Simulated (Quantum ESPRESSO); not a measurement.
# Plane-wave count, real-space grid and wave-function memory for a strained MnGe cell

I want to know whether a plane-wave run on MnGe is as large as its cutoffs imply. A slip in the cell or in the units of a cutoff shows up at once in the number of reciprocal-lattice vectors, and the memory decides which machine can take the job. I need three things: the vectors for the density, the real-space grid, and the storage for the wave functions.

| quantity | symbol | value | unit | origin |
| --- | --- | --- | --- | --- |
| volume of the cell | $V$ | 108.7 | Å³ | from the cell |
| length of cell vector 1 | $∣a_1∣$ | 4.725 | Å | from the cell |
| length of cell vector 2 | $∣a_2∣$ | 4.725 | Å | from the cell |
| length of cell vector 3 | $∣a_3∣$ | 4.867 | Å | from the cell |
| cutoff of the wave functions | $E_c$ | 544.2 | eV | setting of the run |
| cutoff of the density | $E_\rho$ | 3810 | eV | setting of the run |
| potentials | $\text{set}$ | GBRV 1.5 LDA | – | setting of the run |
| states at each k-point | $N_b$ | 72 | – | computed [1] |
| irreducible k-points | $N_k$ | 64 | – | computed [1] |
| spin channels | $N_s$ | 1 | – | setting of the run |
| hardware | $\text{host}$ | Intel(R) Xeon(R) 6975P-C (Granite Rapids), 4 processes in 4 pools of k-points | – | computed [1] |

[1] Computed: Quantum ESPRESSO 7.5, DFT, LDA, plane waves with GBRV 1.5 LDA potentials, no spin-orbit coupling.

Constants: $\hbar^2/2m_0$ = 3.81 eV Å².

The structure goes back to the Materials Project, from which starting structures of one or more of the runs were taken. Its label, $P2_13$, is that of the cubic B20 phase, but a cubic cell has three equal edges and this one is about 3 % longer along the third. I therefore treat it as a strained B20 cell. The product of the three lengths returns the volume, so the axes are at right angles or very nearly so.

## Vectors in the density sphere

The density keeps every vector with $\hbar^2G^2/2m_0\le E_\rho$. These fill a sphere of radius

$$G_\rho=\sqrt{\frac{E_\rho}{\hbar^2/2m_0}}=\sqrt{\frac{3810\ \text{eV}}{3.81\ \text{eV Å}^2}}=31.623\ \text{Å}^{-1}.$$

Each vector owns a volume $(2\pi)^3/V$ of reciprocal space. Dividing the sphere's volume by this replaces a count of lattice points by a volume, which is the only approximation here:

$$N_G=\frac{4\pi G_\rho^3/3}{(2\pi)^3/V}=\frac{VG_\rho^3}{6\pi^2}=\frac{108.7\times31.623^3}{6\pi^2}=\frac{3.437\times10^{6}}{6\pi^2}=58050.$$

## Plane waves for each state

A wave function times its conjugate contains vectors up to twice the wave-function radius, so the density needs at least $E_\rho=4E_c$. The ultrasoft potentials used here add augmentation charges that vary faster, and the run allows more:

$$\frac{E_\rho}{E_c}=\frac{3810\ \text{eV}}{544.2\ \text{eV}}=7.00.$$

The number of vectors goes as the cutoff to the power 3/2, hence

$$N_{pw}=\frac{N_G}{(E_\rho/E_c)^{3/2}}=\frac{58050}{7.00^{1.5}}=3130.$$

At a general k-point the sphere is shifted against the lattice. Its volume stays the same, so I use this one number for all k-points.

## The grid

For a lattice vector $\mathbf a_i$, $\mathbf G\cdot\mathbf a_i=2\pi m_i$ with integer $m_i$, so $|m_i|$ cannot exceed $G_\rho|a_i|/2\pi$. Along the two shorter axes

$$m_1=m_2=\frac{31.623\times4.725}{2\pi}=23.78,$$

and along the third

$$m_3=\frac{31.623\times4.867}{2\pi}=24.50.$$

I round down to 23, 23 and 24. Indices from $-m_i$ to $m_i$ need $2m_i+1$ points, which gives 47, 47 and 49. For a fast Fourier transform I raise each to the next number with no prime factor above 5: $n_1=n_2=48$ and $n_3=50$.

The sphere fills

$$f=\frac{58050}{48\times48\times50}=0.504$$

of this grid. A sphere that just touches the sides of an orthogonal box fills $\pi/6$, a little over one half, so the rounding up has wasted little.

The grid changes in jumps. Stretching a short axis by about 1 %, or raising $E_\rho$ by about 2 %, takes $m_1$ past 24 and the grid from 48 to 50 points. This matters when energies of slightly different strains are subtracted.

## Memory of the wave functions

A complex double takes 16 bytes. If the states at all k-points are held together,

$$M_\psi=\frac{16N_{pw}N_bN_kN_s}{2^{20}}=\frac{16\times3130\times72\times64\times1}{2^{20}}=220\ \text{MiB}.$$

| quantity | this estimate | held against | unit | estimate less reference |
| --- | --- | --- | --- | --- |
| vectors of the density, against the program's count | 58050 | 58109 (a) | – | −59 (−0.1 %) |
| grid along vector 1, against the grid used | 48 | 48 (a) | – | 0 |
| grid along vector 2, against the grid used | 48 | 48 (a) | – | 0 |
| grid along vector 3, against the grid used | 50 | 50 (a) | – | 0 |
| wave functions, beside the peak memory of the run | 220 | 670 (a) | MiB | −450 (−67 %) |

(a) Full calculation, as in [1].

## Reading the comparison

The vector count agrees with the program's within the rounding of the inputs and the scatter of lattice points about a sphere's volume. The grid is the same along all three axes.

The memory line compares two different quantities. The peak also holds grids, augmentation tables, mixing history and work arrays, while the wave functions may be kept on disk. The k-points are also shared among four pools of one process each, so a process that keeps its wave functions in memory holds only a quarter of them, about 55 MiB. I would use 220 MiB to budget for the wave functions, not for the whole job.

## What this says of MnGe

The agreement in $N_G$ checks the volume and the density cutoff together, through the product $VE_\rho^{3/2}$. It says nothing about bonding or magnetism, since any crystal in this box with this cutoff would give the same count. The substance enters the memory through the number of states, the k-points and the spin.

MnGe is a metal, and its Fermi surface calls for a dense k mesh. The $6\times6\times6$ mesh, centred on $\Gamma$, has four distinct magnitudes along each axis, and $4^3=64$ is just the number of irreducible points. The run therefore used sign changes of the components but no exchange of axes, as the strained cell requires. The threefold axis of the cubic phase would join 60 of these points in triples and leave 24 in all, so the strain alone more than doubles the wave-function storage.

MnGe also orders magnetically, in a pattern that winds over several cells, which a run with one spin channel cannot show. Two collinear channels would double $M_\psi$. Non-collinear spinors have two components and need twice as many states, which makes a factor of four at each k-point even before the cell is enlarged to hold the winding pattern.

Run time: 76 s on 4 MPI ranks of Intel Xeon 6975P-C (Granite Rapids), shared host (Quantum ESPRESSO's pw.x, SCF, LDA, MnGe, 8 atoms, k-mesh 6×6×6, cutoff 544.2 eV).
